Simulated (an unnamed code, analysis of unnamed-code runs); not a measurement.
# Sn_Si (0) in a 54-atom cell of SiC (F-43m), part 2 of 2

How does the lattice of SiC (F-43m) respond to Sn_Si at charge 0, and which states lie at the filling edge? The model is a cell of 54 host atoms with 1 Si taken out and 1 Sn put in.

unnamed code; plane-wave PAW DFT, PBE; relaxation and single points of a defect supercell.

So far: Set-up; Relaxing the atoms, PBE.

**3. Single point on the relaxed structure**

Level of this step: plane-wave PAW DFT, PBE; single point of a neutral defect supercell on the structure relaxed with PBE; PAW set soft_1 (unnamed code).

Defect states can disperse in a cell of this size, so the energy is taken again at a 2×2×2 shifted mesh, on the relaxed structure. This run also reports how far each state near the gap is spread.

The sampling is now a 2×2×2 shifted mesh.

q0.point/input.yaml reads:

```yaml
crystal:
  checkpoint: "../q0.relax_smeared.run"
  host: checkpoint
basis:
  ecutwfc: 420
  xc_grid: 2
hamiltonian:
  xc: pbe
  pseudopotentials: { kind: paw, paw: { folder: soft_1 } }
kpoints:
  mp_grid: { grid: [2, 2, 2], shift: [0.5, 0.5, 0.5] }
scf:
  occupations: { method: fermi_dirac, width: 0.01 }
  max_iter: 100
output:
  forces: true
  eigenvalues: true
  charged_corrections:
    epsilon: 7.06
    static_epsilon: 10.43
    defect_position: [0.333333, 0.666667, 0.666667]
  eigenstates: { localisation: true }
  populations: true
  band_densities: [{ bands: [v1, v1] }, { bands: [c1, c1] }]
  write_density: true
  write_potential: true
  volumetric_format: npy
checkpoint:
  read: "../q0.relax_smeared.run"
  write: "../q0.point.run"
  compress: false
  write_wavefunctions: false
  write_every: 100000
```

Started as:

```
> dft run input.yaml --threads 4 --pin off --max-ram 7536MiB --backend cpu --events-out ev --progress --plain --runs-dir out
```

Numbers of over 12 decimals in the logs are rounded to 6 here.

The log of the run:

```text
[...]
Warning: at least one further symmetry operation maps every atom of the structure, as the run holds it, onto an atom to within 3.06e-5 (fractional), and is not used: no operation is sought that the atoms, as the run holds them, miss by more than 2.00e-5, [...]
crystal.checkpoint: the structure is that of <dir>, a `relax` run, at its step 5: its result, under pbe at a charge of 0 e; 54 atoms read, 0 with a starting moment; crystal.structure_sha256 for this input is
[...]
Crystal: 54 atoms, lattice volume = 566.950 Å³
Basis set: ecut = 420 eV, 11017 PW (Γ), exchange–correlation on 128×128×128 points (8 copies of the dense FFT grid, shifted against one another)
Bands: 167, of which v1, the nominal top of the filled ones, is band 113 counted from 1 (112 counted from 0)
Symmetry: 1 space group operations
[...]
k-points: 4 of 8 (time reversal used)
[...]
SCF iter   7: F=-29338.708577 eV  HF=-29338.708577 eV  |F-HF|=4.47e-9  |Δ(HF+E_count)|=   1.03e-9  Δρ=1.99e-6  dr2=2.02e-8  ethr=4.42e-11  ⟨swp⟩=15.2  Hψ=5441  notcnv=0
SCF 1 converged in 7 iterations: F = -29338.708577 eV  dr2 = 2.02e-8
[...]
SCF converged after 7 iterations
Free energy (F): -29338.708577 eV
[...]
Internal energy: -29338.708577 eV  (E = F + TS)
E sigma→0 (E₀):  -29338.708577 eV
Fermi energy:    10.533492 eV
[...]
--- Forces (eV/Å), atoms counted from 1 ---
  atom   1  Si    -0.01992858    -0.00398621    -0.00320107
  atom   2  C      0.00542374     0.00080384     0.00213716
  [... 10 atoms left out ...]
  atom  13  Si    -0.01273787     0.07990154     0.00428552
  [... 4 atoms left out ...]
  atom  18  C     -0.06116816     0.05088896     0.05000503
  [... 6 atoms left out ...]
  atom  25  Si     0.07986695    -0.01144645     0.00441280
  [... 3 atoms left out ...]
  atom  29  Si     0.00962725    -0.08940687     0.00893619
  atom  30  C      0.05275339    -0.06206878     0.05018575
  atom  31  Si    -0.01460026    -0.01403132    -0.09138451
  [... 2 atoms left out ...]
  atom  34  C      0.05301443     0.05138128    -0.06178330
  atom  35  Sn    -0.00308051    -0.00017550    -0.00353572
  atom  36  C     -0.03602889    -0.03647421    -0.03648312
  [... 10 atoms left out ...]
  atom  47  Si     0.00372540    -0.01121830     0.07961415
  [... 7 atoms left out ...]
  max |Σ_I F_I| component: 7.26e-6 eV/Å
--- Band table (eV) ---
[...]
[... further k-points left out ...]
--- Löwdin populations: 54 sites ---
  site symbol       q [e]
     0     Si      3.0089
     1      C      4.9178
  [... 10 atoms left out ...]
    12     Si      2.9983
  [... 4 atoms left out ...]
    17      C      4.9698
  [... 6 atoms left out ...]
    24     Si      2.9983
  [... 3 atoms left out ...]
    28     Si      2.9984
    29      C      4.9698
    30     Si      2.9982
  [... 2 atoms left out ...]
    33      C      4.9698
    34     Sn     12.8288
    35      C      4.9691
  [... 10 atoms left out ...]
    46     Si      2.9984
  [... 7 atoms left out ...]
  spilling = 0.008986 (of n_electrons = 226.000000)
--- Band densities, each state counted as filled ---
  window                                       electrons  max residual (eV)  cut levels
  bands: [v1, v1]                               2.000000             2.2e-9           1
  bands: [c1, c1]                               2.000000             3.7e-4           0
```

The job ended after 51 s (4 threads of Arm Neoverse N1, shared host; peak memory 2 GiB; 3.3 min of CPU time).

Under PBE at a 2×2×2 shifted mesh the largest force component on this structure is 0.09 eV/Å.

From eigenstates.tsv, first k-point; energies on the run's zero. The participation number counts the atoms that a state is spread over, of 54; bands count from 0.

| spin | band | energy (eV) | occupation | participation | largest share on | share |
| --- | --- | --- | --- | --- | --- | --- |
| both | 107 | 8.879 | 2.00 | 33.1 | C16 | 0.07 |
| both | 108 | 8.982 | 2.00 | 24.4 | C36 | 0.12 |
| both | 109 | 9.130 | 2.00 | 28.6 | C34 | 0.08 |
| both | 110 | 9.131 | 2.00 | 28.6 | C30 | 0.10 |
| both | 111 | 9.589 | 2.00 | 30.3 | C18 | 0.08 |
| both | 112 | 9.589 | 2.00 | 30.3 | C30 | 0.08 |
| both | 113 | 12.046 | 0.00 | 50.0 | Si37 | 0.03 |
| both | 114 | 12.085 | 0.00 | 49.8 | Si9 | 0.03 |
| both | 115 | 12.085 | 0.00 | 49.8 | Si9 | 0.03 |
| both | 116 | 12.771 | 0.00 | 50.1 | Si17 | 0.03 |
| both | 117 | 12.807 | 0.00 | 50.6 | Si23 | 0.03 |

Under PBE at the first k-point of a 2×2×2 shifted mesh, the highest filled state is spread over 30 of 54 atoms, and the lowest empty one, 2.46 eV above it, is spread over 50 of 54 atoms.

Valence electrons by atom (Löwdin), nearest atoms first, with the excess over far atoms of the same element, which can also hold differences between inequivalent host sites (the log counts sites from 0):

| atom | distance from the centre (Å) | electrons | excess |
| --- | --- | --- | --- |
| Sn35 | 0.01 | 12.829 | - |
| C30 | 2.08 | 4.970 | 0.046 |
| C36 | 2.09 | 4.969 | 0.045 |
| C18 | 2.09 | 4.970 | 0.046 |
| C34 | 2.10 | 4.970 | 0.046 |
| Si25 | 3.12 | 2.998 | -0.007 |
| Si47 | 3.12 | 2.998 | -0.007 |
| Si29 | 3.12 | 2.998 | -0.007 |

Smooth density of the highest filled band in the ac plane at fractional y = 0.667, through the centre, with atoms of Si and Sn within 0.45 Å of it.

Values in units of 1e-2 Å⁻³, 13 rows by 16 columns, each cell a mean:
```
0.4 0.1 0.1 0.1 0.1 0.2 0.3 0.1 0.1 0.1 0.1 0.2 0.1 0.1 0.2 0.2
1.2 0.9 0.3 0.1 0.1 0.3 1.0 0.7 0.2 0.0 0.3 0.8 0.6 0.2 0.0 0.4
0.6 1.4 1.5 0.8 0.4 0.1 0.5 1.3 0.9 0.2 0.2 0.6 1.3 1.0 0.3 0.2
0.1 0.5 1.7 1.2 0.6 0.6 0.1 0.4 0.9 0.7 0.1 0.1 0.4 1.2 1.0 0.2
0.1 0.1 0.3 0.4 0.3 0.9 0.6 0.2 0.1 0.2 0.1 0.1 0.0 0.2 0.4 0.1
0.5 0.4 0.1 0.1 0.1 0.4 0.8 0.6 0.2 0.0 0.2 0.5 0.3 0.1 0.0 0.1
0.4 0.9 0.5 0.1 0.1 0.7 1.8 1.5 0.4 0.1 0.1 0.6 0.9 0.4 0.1 0.1
0.1 0.3 0.9 0.6 0.2 0.2 0.6 1.4 1.1 0.4 0.1 0.1 0.6 0.9 0.4 0.1
0.0 0.0 0.2 0.4 0.2 0.1 0.1 0.4 0.9 0.8 0.2 0.1 0.1 0.3 0.4 0.1
0.3 0.2 0.0 0.0 0.1 0.4 0.5 0.1 0.1 0.1 0.3 0.8 0.3 0.0 0.0 0.1
0.5 0.8 0.3 0.1 0.1 0.5 1.3 0.9 0.2 0.0 0.4 1.5 1.3 0.3 0.1 0.1
0.2 0.7 0.9 0.5 0.1 0.1 0.5 1.3 0.8 0.2 0.1 0.5 1.2 1.4 0.7 0.1
0.1 0.1 0.4 0.6 0.3 0.1 0.1 0.5 0.8 0.5 0.1 0.0 0.3 1.2 1.2 0.3
```
Columns run along a (9.3 Å), rows up along c (9.3 Å). Atoms in or near the plane, at fractional coordinates: Si at (0.00, 0.00), Si at (0.00, 0.33), Si at (0.00, 0.67), Si at (0.33, 0.00), Si at (0.33, 0.33), Sn at (0.33, 0.67), Si at (0.67, 0.00), Si at (0.67, 0.33), Si at (0.67, 0.67).

Smooth density of the lowest empty band in the ac plane at fractional y = 0.667, through the centre, with atoms of Si and Sn within 0.45 Å of it.

Ten steps, logarithmic in the rise over the least value, from '_' (0.90 × 1e-3 Å⁻³) to '@' (9.37 × 1e-3 Å⁻³), each cell a mean:
```
==##%%@@%%%%@@@@%%==**##%%%%%%@@%%**++##%%%%%%%%%%##
++**%%@@@@@@@@@@@@##++##%%%%%%@@@@%%**##%%%%%%%%%%##
**++##%%%%%%%%%%%%##++++##%%%%%%%%%%##**##%%%%%%%%##
**++**####%%%%%%####**++**##%%%%%%##****####%%%%####
++++**##************####****##%%%%##******######%%##
++==****++..::::..--**####++++**##**++++++++++**####
----++**++--++####**--**##**++++++==--++****++++++++
::**########**##@@%%++--**####%%**--++##%%%%%%%%##++
==##@@@@@@@@%%**%%@@##..**##%%@@@@##++%%@@@@@@@@@@%%
##++%%@@@@@@@@%%**##**::**%%%%@@@@%%++%%@@@@@@@@@@@@
##==**%%@@@@@@@@%%**--..**%%%%@@@@%%**++%%@@@@@@@@@@
##++==##%%@@@@@@%%##====**##%%@@@@%%**==**%%%%@@%%%%
**++++**##%%@@@@@@##******##%%@@@@%%**++++**##%%%%%%
++==++++++**%%@@@@##++**##**##%%@@%%++==++++++**####
==::==++++==++####++--++**++++**##**----++**++====++
::--++**######**==::==++********==--::**##########++
++==####%%%%@@@@##==**############++++%%@@@@%%@@@@%%
##==##%%%%@@@@@@@@**++##%%%%%%%%%%##++%%@@@@@@@@@@@@
##++++##%%@@@@@@@@##==**##%%%%%%%%##++**%%@@@@@@@@@@
##**++**%%@@@@@@@@##++++##%%%%%%%%##**++##%%@@@@@@%%
##**++**##%%@@@@@@%%****####%%%%%%####****##%%@@@@@@
##==++++++**%%@@@@##**++****##%%%%######******%%@@@@
++__==++++++++####**==++****************##**++++**##
__++##########**==::==****######**--++########****--
```
Columns run along a (9.3 Å), rows up along c (9.3 Å). Atoms in or near the plane, at fractional coordinates: Si at (0.00, 0.00), Si at (0.00, 0.33), Si at (0.00, 0.67), Si at (0.33, 0.00), Si at (0.33, 0.33), Sn at (0.33, 0.67), Si at (0.67, 0.00), Si at (0.67, 0.33), Si at (0.67, 0.67).

Valence density in the ac plane at fractional y = 0.667, through the centre, with atoms of Si and Sn within 0.45 Å of it. It is the smooth field of the valence electrons, not physical close to the nuclei.

Values in units of 1e0 e/Å³, 13 rows by 16 columns, each cell a mean:
```
0.3 0.3 0.2 0.2 0.2 0.3 0.3 0.3 0.2 0.2 0.3 0.3 0.3 0.2 0.2 0.3
0.6 0.6 0.3 0.1 0.1 0.3 0.6 0.5 0.2 0.1 0.3 0.6 0.5 0.2 0.1 0.2
0.6 0.8 0.5 0.4 0.5 0.4 0.6 0.8 0.5 0.3 0.3 0.6 0.9 0.6 0.3 0.3
0.4 0.6 0.5 0.7 4.0 5.4 1.4 0.6 0.6 0.5 0.3 0.5 0.7 0.7 0.6 0.3
0.2 0.3 0.3 0.3 2.8 8.8 4.8 0.6 0.2 0.3 0.2 0.2 0.3 0.3 0.3 0.2
0.5 0.5 0.2 0.1 0.3 1.2 1.5 0.5 0.1 0.1 0.3 0.5 0.4 0.2 0.1 0.2
0.5 0.8 0.5 0.2 0.2 0.3 0.6 0.5 0.3 0.2 0.3 0.6 0.8 0.4 0.2 0.2
0.5 0.8 0.8 0.6 0.3 0.4 0.7 0.8 0.6 0.4 0.3 0.6 0.8 0.8 0.5 0.3
0.2 0.4 0.4 0.4 0.3 0.2 0.4 0.5 0.5 0.4 0.2 0.3 0.4 0.4 0.4 0.2
0.4 0.4 0.2 0.1 0.2 0.4 0.4 0.3 0.2 0.2 0.3 0.4 0.3 0.2 0.1 0.3
0.5 0.7 0.4 0.2 0.2 0.4 0.7 0.5 0.2 0.1 0.3 0.6 0.7 0.3 0.1 0.2
0.5 0.9 0.8 0.5 0.3 0.4 0.8 0.9 0.6 0.3 0.3 0.6 0.9 0.7 0.4 0.3
0.3 0.6 0.5 0.5 0.4 0.2 0.5 0.6 0.5 0.4 0.2 0.4 0.6 0.6 0.5 0.2
```
Columns run along a (9.3 Å), rows up along c (9.3 Å). Atoms in or near the plane, at fractional coordinates: Si at (0.00, 0.00), Si at (0.00, 0.33), Si at (0.00, 0.67), Si at (0.33, 0.00), Si at (0.33, 0.33), Sn at (0.33, 0.67), Si at (0.67, 0.00), Si at (0.67, 0.33), Si at (0.67, 0.67).

From the caveats of place-levels on the PBE run of this state at a 2×2×2 shifted mesh, each cut to its opening words:

- charge 0: its alignment with the host at atomic sites is doubtful: the mean over the far sites moves by +0.1556 eV from their farther parts to their nearer, more than [...]

**4. Outcome**

```json
{
 "charge": "0",
 "total moment": "none, the run has no spin polarisation",
 "energy gained in the first finished relaxation of this state as set up": "4.21 eV, from the randomly displaced start",
 "largest displacement from the ideal sites": "0.19 Å",
 "neighbours of Sn35": "C 2.09, C 2.09, C 2.09, C 2.09, Si 3.13, Si 3.13, Si 3.13, Si 3.13, Si 3.13, Si 3.13, Si 3.13, Si 3.13, Si 3.13, Si 3.13 Å",
 "move of Sn35 off its site": "0.00 Å",
 "highest filled state at the first k-point": "spread over 30 of 54 atoms",
 "lowest empty state at the first k-point": "2.46 eV above it, spread over 50 of 54 atoms"
}
```

What this shows: At charge 0 the cell relaxes by 4.21 eV from its start (a figure that depends in part on that start) in its first finished relaxation; after the last one (PBE) atoms stand up to 0.19 Å from the ideal sites; at the first k-point the highest filled state is spread over 30 of 54 atoms and the lowest empty one lies 2.46 eV above it. place-levels (PBE) holds charge 0 at 0 μB, and puts (+1/0) at 0.00 eV (with band filling) above the valence top, with a gap of 1.37 eV. The energy fell by 4.210 eV from the randomly displaced start; against the sites as typed, C34 ends farthest off, by 0.19 Å, once the mean shift is taken out. What this leaves open: PBE makes the gap too small and tends to spread out bound carriers; spin–orbit coupling, which can matter with heavy atoms, is left out.

[Logs are printed without paths, hosts, clocks, repeated set-up lines and the standing remarks that a program may print on its own settings, such as how far it seeks lower states.]

[Hosts, paths, dates, database ids (printed as entryN), source tags and the programs' standing remarks are cut or masked in the printed files.]

[A defect's name tells the site on which it was built; relaxed atoms can leave that site.]

[For some hosts the program warned that the k-mesh of the response run may be too coarse for force constants and the static dielectric constant; such warnings are not shown here.]
